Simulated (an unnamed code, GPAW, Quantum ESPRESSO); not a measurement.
# Simulated XPS, UPS and emission spectra of NaScSe2

Wanted: projected DOS of NaScSe2, weighted into photoemission and X-ray emission spectra, at several levels of theory.

Main program and level: unnamed code, Quantum ESPRESSO 7.5 and GPAW 26.7.0; DFT, PBE, plane-wave PAW, default files, scalar-relativistic, in the first sound run; inputs show where later runs differ.

## 1. Starting point

It takes space group R-3m (No. 166, trigonal). Conventional cell: a = 3.919 Å, b = 3.919 Å, c = 20.708 Å, α = 90.00°, β = 90.00°, γ = 120.00°. Nearest to Se lie 3 Sc at 2.72 Å and 3 Na at 2.98 Å. Nearest to Sc lie 6 Se at 2.72 Å. Na has 6 Se at 2.98 Å nearest. Farther neighbours and most contacts between anions are not listed.

## 2. Self-consistent run, DOS and bands

First the ground state, then the DOS by atom and shell, which the cross sections turn into spectra. The DOS is taken on a denser mesh than the density.

Input file input.yaml:

```yaml
crystal:
  lattice:
    - [1.9595499654, 1.1313467, 6.90267]
    - [-1.9595499654, 1.1313467, 6.90267]
    - [0.0, -2.2626934, 6.90267]
  atoms:
    - { symbol: Se, position: [0.76042, 0.76042, 0.76042] }
    - { symbol: Se, position: [0.23958, 0.23958, 0.23958] }
    - { symbol: Sc, position: [0.5, 0.5, 0.5] }
    - { symbol: Na, position: [0.0, 0.0, 0.0] }
kpoints:
  mp_grid: { grid: [8, 8, 8] }
  band_path:
    path:
      - [[0.0, 0.0, 0.0], [0.5, 0.5, 0.5], [0.815425, 0.184575, 0.5]]
      - [[0.5, -0.184575, 0.184575], [0.5, 0.0, 0.0], [0.0, 0.0, 0.0], [0.342288, -0.342288, 0.0]]
      - [[0.657712, 0.0, 0.342288], [0.5, 0.0, 0.5], [0.0, 0.0, 0.0]]
    npoints: 12
scf:
  occupations: { method: fermi_dirac, width: 0.02 }
  n_extra_bands: 12
hamiltonian:
  xc: pbe
  pseudopotentials: { kind: paw }
output:
  forces: true
  stress: true
  dos:
    projected: true
    de: 0.05
    e_range: [-28, 12]
    nscf_kmesh: { grid: [14, 14, 14] }
  fatbands: true
```

Launch:

```console
> dft run input.yaml --threads 2 --pin off --max-ram 6144MiB --backend cpu --events-out ev --progress --plain --runs-dir out
```

Numbers of over 12 decimals in the logs are rounded to 6 here.

What it wrote:

```text
basis.fft_grid_basis auto: the FFT boxes are laid along the combinations [[1, 0, -1], [0, 1, -1], [0, 0, 1]] of the cell's own vectors, 3.919, 3.919 and 7.264 Å long. The dense box has 27×27×50 points. Along the cell's own vectors, as sized, it would have 50×50×50, 3.43 times as many. Of the 12 symmetry operations that the crystal satisfies within crystal.symmetry.tolerance (time reversal apart; of a slab, those that [...]
scf.n_extra_bands = 12 over 26 filled bands (N_el = 52.0): the run solves 38 bands
Engine: dft, aarch64-unknown-linux-gnu
Pseudopotentials: kind: paw
Pseudopotential: Se, paw, valence charge 16, recommended cutoff 420 eV (normal), Se.paw
Pseudopotential: Sc, paw, valence charge 11, recommended cutoff 420 eV (normal), Sc.paw
Pseudopotential: Na, paw, valence charge 9, recommended cutoff 420 eV (normal), Na.paw
Functional definition: PBE
  parameter kappa = 0.804
  parameter beta = 0.066725
  exchange = pbe_x(kappa = kappa, mu = beta*pi^2/3)
  correlation = pbe_c(beta = beta)
Crystal: 4 atoms, lattice volume = 91.816 Å³
Basis set: ecut = 420 eV, 1799 PW (Γ), FFT grids on a1−a3, a2−a3, a3, exchange–correlation on 54×54×100 points (8 copies of the dense FFT grid, shifted against one another)
Bands: 38, of which v1, the nominal top of the filled ones, is band 26 counted from 1 (25 counted from 0)
Symmetry: 12 space group operations
Space group: R-3m (ITA 166), of the structure as read, at distance tolerance 4.5e-5 Å
k-points: 65 of 512
Non-local potential: Se, projectors of the file, l = 0: 2, l = 1: 2, l = 2: 3, l = 3: 1
Non-local potential: Sc, projectors of the file, l = 0: 3, l = 1: 2, l = 2: 3, l = 3: 1
Non-local potential: Na, projectors of the file, l = 0: 3, l = 1: 2, l = 2: 1
PAW form: soft (Blöchl's): semilocal exchange-correlation on the pseudo side does not see the compensation charge
PAW one-centre angular grid: Se, 590 points (default); XC on 64 Gauss nodes
PAW one-centre angular grid: Sc, 590 points (default); XC on 64 Gauss nodes
PAW one-centre angular grid: Na, 110 points (default); XC on 64 Gauss nodes
Initial density: superposition of atomic densities (neutral atoms: chi_scale 0, normalization atom), corrected by the library's trained network
Initial wavefunctions: pseudopotential atomic-orbital guess
Functional: x = pbe(κ = 0.804, μ = 0.219515), c = pbe(β = 0.066725)
SCF iter   1: F=—  HF=-14566.740668 eV  |F-HF|=—  |Δ(HF+E_count)|=         —  Δρ=6.55e-4  dr2=3.36e-4  ethr=1.77e-3  ⟨swp⟩=5.9  Hψ=9565  notcnv=0  defer=6
preconditioner: auto → Resta (q_TF=auto, 2.482 Å⁻¹)  ε∞=3.3  [insulator: Δε(μ)=1.263 eV  Ē_g=10.255 eV  σ=0.020 eV  W_gap=1.00  n_scr=28 (ndim 8)  ℏωp=15.5 eV  f_vac=0.050  D(μ)=0.00/eV (n_scr^D=0)  ε∞_Penn≈3.3]
SCF iter   2: F=—  HF=-14566.741053 eV  |F-HF|=—  |Δ(HF+E_count)|=   3.86e-4  Δρ=3.48e-4  dr2=8.48e-5  ethr=6.46e-7  ⟨swp⟩=2.0  Hψ=4817  notcnv=0  defer=211
SCF iter   3: F=—  HF=-14566.741123 eV  |F-HF|=—  |Δ(HF+E_count)|=   6.99e-5  Δρ=1.48e-4  dr2=1.57e-5  ethr=1.63e-7  ⟨swp⟩=2.0  Hψ=3647  notcnv=0  defer=211
SCF iter   4: F=—  HF=-14566.741131 eV  |F-HF|=—  |Δ(HF+E_count)|=   7.74e-6  Δρ=6.35e-5  dr2=3.13e-6  ethr=3.02e-8  ⟨swp⟩=2.0  Hψ=3647  notcnv=0  defer=211
SCF iter   5: F=—  HF=-14566.741134 eV  |F-HF|=—  |Δ(HF+E_count)|=   3.35e-6  Δρ=2.19e-5  dr2=6.12e-7  ethr=6.01e-9  ⟨swp⟩=3.0  Hψ=3521  notcnv=0  defer=211
SCF iter   6: F=-14566.741135 eV  HF=-14566.741135 eV  |F-HF|=2.51e-8  |Δ(HF+E_count)|=   1.75e-7  Δρ=7.45e-6  dr2=5.12e-8  ethr=1.92e-10  ⟨swp⟩=6.5  Hψ=10875  notcnv=0
SCF 1 converged in 6 iterations: F = -14566.741135 eV  dr2 = 5.12e-8
  greatest PAW one-centre occupation: 1.000 electrons in one spin orbital (limit 2), on the Se atom at site 1 (counted from 0), in its partial waves of l = 2
NSCF: frozen V_eff on 87 k-points
NSCF: frozen V_eff on 288 k-points
SCF converged after 6 iterations
Free energy (F): -14566.741135 eV
Harris-Foulkes:  -14566.741135 eV  (|F-HF|=2.51e-8)
Internal energy: -14566.741135 eV  (E = F + TS)
E sigma→0 (E₀):  -14566.741135 eV
Fermi energy:    7.877751 eV
--- Per-component energies (eV) ---
  E_band       = -1133.834020
  E_kinetic    = 622.366379
  E_local      = -7067.356396  (includes V_loc(G=0)·N_el)
  E_nonlocal   = -997.739202
  E_hartree    = 3201.566775
  E_xc         = -355.077096
  E_vxc        = -380.033876  (∫ρ·V_xc dr)
  E_paw        = -5039.107613  (= ΣΔE_a)
  E_vpaw       = 285.800606  (= ΣTr[D̂ρ^β])
  E_aug_tail   = -0.001223  (compensation charges beyond the density's cutoff)
  E_ewald      = -4931.392759
  E_smearing   = -0.000000  (= −TS)
  E_closure    = -0.000000  (closes the sum)
  Σ components = -14566.741135   (vs F -14566.741135, Δ=0.00e0)
--- Forces (eV/Å), atoms counted from 1 ---
  atom   1  Se    -0.00000000     0.00000000    -0.06208733
  atom   2  Se     0.00000000    -0.00000000     0.06208733
  atom   3  Sc     0.00000000     0.00000000     0.00000000
  atom   4  Na    -0.00000000     0.00000000    -0.00000000
  max |Σ_I F_I| component: 2.89e-19 eV/Å
--- Stress (GPa, compression-positive) ---
        0.988541       0.000000      -0.000000
        0.000000       0.988541       0.000000
       -0.000000       0.000000       1.033489
  P = ⅓ Tr σ = 1.0035 GPa (10.035 kbar)
--- Band table (eV; the first three rows and the last of 65) ---
  k-point 0: bands = [... 22 lower, 5.5022, 6.8015, 7.2414, 7.2414, 9.1753, 9.1753, 9.3955, 10.6907, ... 8 higher]
  k-point 1: bands = [... 22 lower, 5.5212, 6.3456, 6.8839, 6.9513, 9.1756, 9.4536, 9.5303, 10.6572, ... 8 higher]
  k-point 2: bands = [... 22 lower, 4.9923, 5.5511, 6.4742, 6.5649, 8.9995, 9.8283, 9.8667, 10.5636, ... 8 higher]
  k-point 64: bands = [... 22 lower, 5.5419, 5.5419, 7.1435, 7.1435, 9.1841, 9.1841, 9.5581, 11.2997, ... 8 higher]
```

Elapsed: 30 s, on 2 threads of Arm Neoverse V1, shared host; peak memory 0.67 GiB; 59 s of CPU time.

The column dr2 measures how far the density is from self-consistency, as an energy; F and HF (Harris–Foulkes) agree once it is small.

Numbers from this step:

| Property | Result |
| --- | --- |
| free energy | -14566.7411 eV |
| Fermi energy | 7.878 eV |
| symmetry operations | 12 |
| pressure | 1.004 GPa |
| gap on the k-mesh | 1.270 eV |
| zero of energy | valence-band maximum |
| share of occupied states in no projected shell | 0.0052 of the occupied states in the window |
| gap on the path | 1.270 eV |
| least direct gap on the path | 1.934 eV |
| valence top on path | 0 eV |

Electronic bands along the path, in eV, zero at the valence-band maximum; v1 is the highest filled band, c1 the lowest empty one:

| point | v4 | v3 | v2 | v1 | c1 | c2 | c3 | c4 |
| --- | --- | --- | --- | --- | --- | --- | --- | --- |
| Γ | -1.74 | -0.44 | 0.00 | 0.00 | 1.93 | 1.93 | 2.15 | 3.45 |
| halfway | -1.72 | -1.19 | -0.05 | -0.05 | 1.94 | 1.94 | 2.29 | 4.01 |
| T | -1.70 | -1.70 | -0.10 | -0.10 | 1.94 | 1.94 | 2.32 | 4.06 |
| halfway | -1.97 | -1.75 | -1.29 | -0.88 | 2.07 | 2.09 | 2.93 | 3.29 |
| H2 | -2.87 | -2.19 | -1.71 | -1.58 | 2.23 | 2.60 | 2.76 | 3.59 |
| jump to H0 | -2.87 | -2.19 | -1.71 | -1.58 | 2.23 | 2.60 | 2.76 | 3.59 |
| halfway | -2.43 | -1.95 | -1.79 | -1.73 | 2.08 | 2.76 | 2.78 | 3.40 |
| L | -2.22 | -1.79 | -1.72 | -1.17 | 1.55 | 2.77 | 2.90 | 3.95 |
| halfway | -2.25 | -1.69 | -0.77 | -0.68 | 1.76 | 2.59 | 2.62 | 3.32 |
| Γ | -1.74 | -0.44 | 0.00 | 0.00 | 1.93 | 1.93 | 2.15 | 3.45 |
| halfway | -2.58 | -1.84 | -1.23 | -0.82 | 2.11 | 2.43 | 2.80 | 3.15 |
| S0 | -3.04 | -2.17 | -1.73 | -1.61 | 2.25 | 2.66 | 2.72 | 3.55 |
| jump to S2 | -3.04 | -2.17 | -1.73 | -1.61 | 2.25 | 2.66 | 2.72 | 3.55 |
| halfway | -2.08 | -1.95 | -1.59 | -1.45 | 1.73 | 2.71 | 2.80 | 3.71 |
| F | -1.67 | -1.65 | -1.48 | -1.27 | 1.27 | 2.77 | 2.91 | 4.14 |
| halfway | -2.17 | -1.69 | -0.77 | -0.71 | 1.77 | 2.52 | 2.56 | 3.63 |
| Γ | -1.74 | -0.44 | 0.00 | 0.00 | 1.93 | 1.93 | 2.15 | 3.45 |

Of the projections kept (Se s, Se p, Sc s, Sc d, Na s, not projected), the largest for each band there; the rest of the weight can lie on other orbitals:

| point | v4 | v3 | v2 | v1 | c1 | c2 | c3 | c4 |
| --- | --- | --- | --- | --- | --- | --- | --- | --- |
| Γ | Se p 0.63 | Se p 0.99 | Se p 0.99 | Se p 0.99 | Sc d 0.98 | Sc d 0.98 | Sc d 0.82 | Na s 0.42 |
| T | Se p 0.63 | Se p 0.63 | Se p 0.99 | Se p 0.99 | Sc d 0.98 | Sc d 0.98 | Sc d 0.77 | Sc d 0.61 |
| H2 | Se p 0.82 | Se p 0.91 | Se p 0.82 | Se p 0.86 | Sc d 0.92 | Sc d 0.83 | Sc d 0.89 | Sc d 0.63 |
| H0 | Se p 0.82 | Se p 0.91 | Se p 0.82 | Se p 0.86 | Sc d 0.92 | Sc d 0.83 | Sc d 0.89 | Sc d 0.63 |
| L | Se p 0.76 | Se p 0.94 | Se p 0.69 | Se p 0.98 | Sc d 0.85 | Sc d 1.00 | Sc d 0.91 | Sc d 0.67 |
| Γ | Se p 0.63 | Se p 0.99 | Se p 0.99 | Se p 0.99 | Sc d 0.98 | Sc d 0.98 | Sc d 0.82 | Na s 0.42 |

The DOS has structure finer than the step of the table below, so its rows give means over 1 eV, whole bins alone (the curve runs from -24.7 to 8.51 eV). Peaks (eV: height): total -23.2: 60, -11.7: 15.7, -1.7: 11.3, 2.8: 10.1; Se 4p -3.2: 5.70, -1.7: 8.41, 3.9: 1.37; Se 4s -11.7: 14.3; Sc 3d -1.7: 2.71, 2.0: 4.04, 2.8: 9.19, 3.9: 3.81; Sc 4s -3.4: 0.315, 6.1: 0.325, 7.2: 0.300, 8.1: 0.362.

* holds the states left over by the projection beside any projected weight of its own, shared among the starred shells. The DOS by E, zero at the valence-band maximum; means over each step; 7 of 9 lines; values in states/eV/cell:

| E (eV) | total | Se 4p | Se 4s | Sc 3d | Sc 4s | Na 3s | Sc 4p* |
| --- | --- | --- | --- | --- | --- | --- | --- |
| -24 | 0 | 0 | 0 | 0 | 0 | 0 | 0 |
| -23 | 6.00 | 0.00716 | 0.00133 | 3.8e-4 | 6.8e-4 | 0.00118 | 2.4e-5 |
| -22 | 0 | 0 | 0 | 0 | 0 | 0 | 0 |
| -21 | 0 | 0 | 0 | 0 | 0 | 0 | 0 |
| -20 | 0 | 0 | 0 | 0 | 0 | 0 | 0 |
| -19 | 0 | 0 | 0 | 0 | 0 | 0 | 0 |
| -18 | 0 | 0 | 0 | 0 | 0 | 0 | 0 |
| -17 | 0 | 0 | 0 | 0 | 0 | 0 | 0 |
| -16 | 0 | 0 | 0 | 0 | 0 | 0 | 0 |
| -15 | 0 | 0 | 0 | 0 | 0 | 0 | 0 |
| -14 | 0 | 0 | 0 | 0 | 0 | 0 | 0 |
| -13 | 0.0645 | 3.3e-4 | 0.0426 | 6.5e-5 | 0.0155 | 0.00595 | 5.1e-5 |
| -12 | 3.91 | 0.0169 | 3.39 | 0.158 | 0.198 | 0.122 | 0.0162 |
| -11 | 0.0288 | 5.3e-5 | 0.0265 | 0.00193 | 2.7e-5 | 1.4e-4 | 1.1e-4 |
| -10 | 0 | 0 | 0 | 0 | 0 | 0 | 0 |
| -9 | 0 | 0 | 0 | 0 | 0 | 0 | 0 |
| -8 | 0 | 0 | 0 | 0 | 0 | 0 | 0 |
| -7 | 0 | 0 | 0 | 0 | 0 | 0 | 0 |
| -6 | 0 | 0 | 0 | 0 | 0 | 0 | 0 |
| -5 | 0 | 0 | 0 | 0 | 0 | 0 | 0 |
| -4 | 0.959 | 0.693 | 0.0123 | 0.107 | 0.104 | 0.0389 | 0.00211 |
| -3 | 3.19 | 2.54 | 0.0511 | 0.316 | 0.137 | 0.109 | 0.0266 |
| -2 | 4.68 | 3.67 | 0.0268 | 0.853 | 0.0334 | 0.0400 | 0.0334 |
| -1 | 2.85 | 2.52 | 0.0175 | 0.227 | 0.0108 | 0.0198 | 0.0269 |
| 0 | 0.320 | 0.298 | 7.1e-4 | 0.0161 | 7.8e-4 | 4.9e-4 | 0.00208 |
| 1 | 0.148 | 0.0110 | 6.3e-4 | 0.123 | 0.00202 | 0.00346 | 0.00356 |
| 2 | 2.83 | 0.228 | 0.0134 | 2.43 | 0.0278 | 0.0538 | 0.0394 |
| 3 | 4.11 | 0.350 | 0.0764 | 3.39 | 0.0374 | 0.164 | 0.0429 |
| 4 | 2.98 | 0.646 | 0.120 | 1.89 | 0.0185 | 0.103 | 0.104 |
| 5 | 1.09 | 0.114 | 0.0558 | 0.0811 | 0.128 | 0.330 | 0.191 |
| 6 | 2.44 | 0.218 | 0.0587 | 0.109 | 0.267 | 0.409 | 0.688 |
| 7 | 2.60 | 0.149 | 0.0282 | 0.0869 | 0.233 | 0.208 | 0.947 |
| 8 | 2.98 | 0.128 | 0.0207 | 0.0523 | 0.245 | 0.0906 | 1.22 |

Sums over each group's atoms; a table of it gives point samples, which can step over narrow peaks. Table of DOS of the group by E, zero at the valence-band maximum; values in states/eV:

| E (eV) | Se1: Se 4p | Se1: Se 4s | Sc3: Sc 3d | Sc3: Sc 4s | Na4: Na 3s | Na4: Na 2p |
| --- | --- | --- | --- | --- | --- | --- |
| -14 | 0 | 0 | 0 | 0 | 0 | 0 |
| -12 | 0.0169 | 1.93 | 0.0403 | 0.235 | 0.109 | 0 |
| -10 | 0 | 0 | 0 | 0 | 0 | 0 |
| -8 | 0 | 0 | 0 | 0 | 0 | 0 |
| -6 | 0 | 0 | 0 | 0 | 0 | 0 |
| -4 | 0.458 | 0.00557 | 0.0751 | 0.0755 | 0.0303 | 0 |
| -2 | 3.79 | 0.0244 | 0.807 | 0.0398 | 0.0432 | 0 |
| 0 | 0.103 | 3.1e-5 | 0.00234 | 3.8e-5 | 6.4e-6 | 0 |
| 2 | 0.266 | 0.0124 | 3.42 | 0.0404 | 0.0421 | 0 |
| 4 | 0.979 | 0.171 | 2.77 | 0.0158 | 0.0665 | 0 |
| 6 | 0.254 | 0.0614 | 0.125 | 0.287 | 0.452 | 0 |
| 8 | 0.141 | 0.0215 | 0.0524 | 0.284 | 0.0917 | 0 |

Simulated valence spectra by photon energy, shown to 13 eV, since a deeper line would dwarf them at some energies; the 100 % can be that line's tail at the edge; this run's widths, added to any smearing of the DOS itself: Gaussian 0.1 eV, Lorentzian 0.1 eV plus 0.05 an eV of depth. The intensity by binding energy, zero at the valence-band maximum; values in % of the maximum within 13 eV:

| binding energy (eV) | 21.2 eV | 100 eV | 1486.7 eV | 5950 eV |
| --- | --- | --- | --- | --- |
| -1 | 0.708 | 0.860 | 0.857 | 0.403 |
| 0 | 3.87 | 2.30 | 4.36 | 1.84 |
| 1 | 45.6 | 23.9 | 50.1 | 20.6 |
| 2 | 63.7 | 56.8 | 65.5 | 26.9 |
| 3 | 40.7 | 26.5 | 45.8 | 19.9 |
| 4 | 12.0 | 9.55 | 13.7 | 6.05 |
| 5 | 1.22 | 1.62 | 1.66 | 0.886 |
| 6 | 0.519 | 1.26 | 0.993 | 0.667 |
| 7 | 0.296 | 1.29 | 0.931 | 0.756 |
| 8 | 0.193 | 1.51 | 1.16 | 1.08 |
| 9 | 0.137 | 2.04 | 1.87 | 1.88 |
| 10 | 0.102 | 3.56 | 4.20 | 4.42 |
| 11 | - | 12.8 | 19.5 | 21.0 |
| 12 | - | 40.7 | 68.3 | 73.6 |

Maxima picked by a test of local sharpness, so broad peaks and shoulders can be missing; peaks within 0.45 eV of a curve's cut are left out. Valence peaks, by row:

| photon energy (eV) | binding energy (eV) | height (% of the maximum within 13 eV) | main shell | its share (%) |
| --- | --- | --- | --- | --- |
| 21.2 | 3.216 | 59.29 | Se 4p | 92.72 |
| 21.2 | 1.716 | 100 | Se 4p | 84.85 |
| 100 | 23.22 | 487.9 | Na 2p | 99.98 |
| 100 | 11.72 | 55.93 | Se 4s | 80.43 |
| 100 | 3.216 | 35.75 | Sc 3d | 62.19 |
| 100 | 1.716 | 100 | Sc 3d | 82.68 |
| 1487 | 23.22 | 25.08 | Na 2p | 99.16 |
| 1487 | 11.72 | 92.53 | Se 4s | 98.55 |
| 1487 | 3.216 | 67.15 | Se 4p | 93.61 |
| 1487 | 1.716 | 100 | Se 4p | 97.01 |
| 5950 | 11.72 | 100 | Se 4s | 99.3 |
| 5950 | 3.216 | 29.01 | Se 4p | 87.52 |
| 5950 | 1.716 | 40.84 | Se 4p | 95.97 |

Shapes are the site's partial DOS without matrix elements, which overweights lines from ligand s bands. Intensity against emission energy less the core level's binding energy, zero at the valence-band maximum; read off at these points; values in % of the unpolarised maximum:

| emission energy less the core level's binding energy (eV) | Se K-beta valence | Se K-beta valence, E along x | Se K-beta valence, E along y | Se K-beta valence, E along z | Se L3-N1 | Sc L-alpha |
| --- | --- | --- | --- | --- | --- | --- |
| -24 | 0.507 | 0.497 | 0.497 | 0.526 | 0.530 | 0.0500 |
| -23 | 0.560 | 0.549 | 0.549 | 0.582 | 0.632 | 0.0633 |
| -22 | 0.591 | 0.583 | 0.583 | 0.608 | 0.741 | 0.0572 |
| -21 | 0.630 | 0.624 | 0.624 | 0.642 | 0.897 | 0.0615 |
| -20 | 0.688 | 0.683 | 0.683 | 0.698 | 1.12 | 0.0717 |
| -19 | 0.765 | 0.761 | 0.761 | 0.775 | 1.45 | 0.0867 |
| -18 | 0.862 | 0.858 | 0.858 | 0.872 | 1.95 | 0.109 |
| -17 | 0.983 | 0.978 | 0.978 | 0.993 | 2.77 | 0.143 |
| -16 | 1.13 | 1.13 | 1.13 | 1.15 | 4.23 | 0.200 |
| -15 | 1.33 | 1.32 | 1.32 | 1.34 | 7.24 | 0.314 |
| -14 | 1.59 | 1.58 | 1.58 | 1.61 | 15.0 | 0.606 |
| -13 | 1.95 | 1.93 | 1.93 | 1.98 | 41.0 | 1.92 |
| -12 | 2.39 | 2.38 | 2.38 | 2.43 | 96.0 | 10.5 |
| -11 | 2.88 | 2.87 | 2.87 | 2.91 | 64.1 | 5.90 |
| -10 | 3.56 | 3.55 | 3.55 | 3.58 | 21.5 | 1.19 |
| -9 | 4.64 | 4.63 | 4.63 | 4.66 | 9.39 | 0.610 |
| -8 | 6.38 | 6.37 | 6.37 | 6.40 | 5.20 | 0.520 |
| -7 | 9.38 | 9.38 | 9.38 | 9.39 | 3.33 | 0.610 |
| -6 | 15.2 | 15.2 | 15.2 | 15.1 | 2.39 | 0.938 |
| -5 | 27.8 | 27.8 | 27.8 | 27.6 | 2.03 | 2.24 |
| -4 | 53.7 | 53.7 | 53.7 | 53.7 | 2.67 | 17.1 |
| -3 | 83.4 | 82.9 | 82.9 | 84.4 | 3.46 | 41.5 |
| -2 | 99.6 | 99.1 | 99.1 | 101 | 2.76 | 92.7 |
| -1 | 84.9 | 84.2 | 84.2 | 86.2 | 1.97 | 41.3 |
| 0 | 48.4 | 48.2 | 48.2 | 48.9 | 0.976 | 5.84 |
| 1 | 24.2 | 24.2 | 24.2 | 24.3 | 0.625 | 1.24 |

Sums over each group's atoms; left-over states aren't shared out by site. Site centres, by row:

| group | element | shell | occupied states | centre of occupied part (eV) | centre up to the window's top (eV) |
| --- | --- | --- | --- | --- | --- |
| Se1 | Se | 4s | 3.569 | -11.52 | -9.976 |
| Se1 | Se | 4p | 9.749 | -2.118 | -1.082 |
| Sc3 | Sc | 4s | 0.4999 | -7.035 | 1.896 |
| Sc3 | Sc | 3d | 1.681 | -3.041 | 1.944 |
| Na4 | Na | 3s | 0.3378 | -6.364 | 3.062 |
| Na4 | Na | 2p | 5.989 | -23.22 | -23.22 |

Window up to 8.5 eV. Shell moments, by row:

| element | shell | occupied states an atom | centre of occupied part (eV) | rms width of occupied part (eV) | centre up to the window's top (eV) | rms width up to the window's top (eV) |
| --- | --- | --- | --- | --- | --- | --- |
| Se | 4s | 1.784 | -11.52 | 1.625 | -9.976 | 5.026 |
| Se | 4p | 4.875 | -2.118 | 1.174 | -1.082 | 2.702 |
| Sc | 4s | 0.4999 | -7.035 | 4.506 | 1.896 | 6.994 |
| Sc | 4p* | 0.1075 | -3.519 | 3.612 | 6.626 | 2.319 |
| Sc | 3d | 1.681 | -3.041 | 2.928 | 1.944 | 2.73 |
| Na | 3s | 0.3378 | -6.364 | 4.575 | 3.062 | 5.284 |
| Na | 2p | 5.989 | -23.22 | 0 | -23.22 | 0 |
| Na | 3p* | 0.06653 | -2.671 | 2.701 | 6.764 | 1.903 |

Broadened DOS, unweighted empty DOS against E, zero at the valence-band maximum; read off at these points:

| E (eV) | broadened DOS, unweighted empty DOS (states/eV/cell) |
| --- | --- |
| -0.94 | 0 |
| -0.64 | 0 |
| -0.34 | 0 |
| -0.04 | 0 |
| 0.26 | 0 |
| 0.56 | 1.2e-4 |
| 0.86 | 0.0115 |
| 1.16 | 0.217 |
| 1.56 | 1.56 |
| 1.86 | 2.86 |
| 2.16 | 3.22 |
| 2.46 | 4.19 |
| 2.76 | 5.46 |
| 3.06 | 3.23 |
| 3.36 | 2.92 |
| 3.66 | 4.01 |
| 3.76 | 4.21 |
| 3.96 | 3.78 |
| 4.26 | 1.64 |
| 4.56 | 0.582 |
| 4.86 | 0.822 |
| 5.16 | 1.39 |
| 5.46 | 2.06 |
| 5.86 | 2.66 |
| 6.16 | 2.39 |
| 6.46 | 1.97 |
| 6.76 | 2.22 |
| 7.06 | 3.01 |
| 7.16 | 3.08 |
| 7.36 | 2.79 |
| 7.66 | 2.52 |
| 7.96 | 2.97 |

The spectra weight each projected shell by its atomic cross section (Dirac–Hartree–Slater) and angular factor, for linear light with the analyser at 0° from the polarisation. Broadening, on top of any smearing of the DOS itself: a Gaussian of 0.1 eV and a Lorentzian of 0.1 eV plus 0.05 times the binding energy (full widths), Fermi edge at 300 K. Curves are cut 10 eV under the photon energy, above any shell that the free atom's threshold puts out of reach, or at the lower edge of the window: 10.7 eV at 21.2 eV, 24.7 eV at 100 eV, 24.7 eV at 1486.7 eV and 24.7 eV at 5950 eV. A star in tables and legends marks shells that hold the states left over by the projection (0.5 % of the filled ones), a stand-in for orbitals that the files don't project on. Dipole terms alone, which is rough above 3 keV; no background, satellites or final-state effects.

Share of each shell in the spectrum's area (%), by photon energy:

| shell | 21.2 eV | 100 eV | 1486.7 eV | 5950 eV |
| --- | --- | --- | --- | --- |
| Se 4s | 0.0 | 5.3 | 33.7 | 61.8 |
| Se 4p | 90.2 | 2.7 | 51.5 | 35.0 |
| Sc 3d | 9.6 | 9.2 | 0.5 | 0.0 |
| Na 2p | 0.0 | 82.4 | 13.2 | 1.9 |

At this level the gap is 1.27 eV on the path.

(Continued in part 2 of 9.)

[Logs are printed without paths, hosts, clocks, repeated set-up lines and the standing remarks that a program may print on its own settings, such as how far it seeks lower states.]

[Hosts, paths, dates, database ids (printed as entryN), source tags and the programs' standing remarks are cut or masked in the printed files.]

[Maps of the electrostatic potential energy from the unnamed code leave out the sawtooth potential of an applied field or a dipole correction, so their vacuum need not be flat; work functions include it.]

[Peak lists hold at most the 14 tallest peaks of each spectrum; further lines can be left out.]
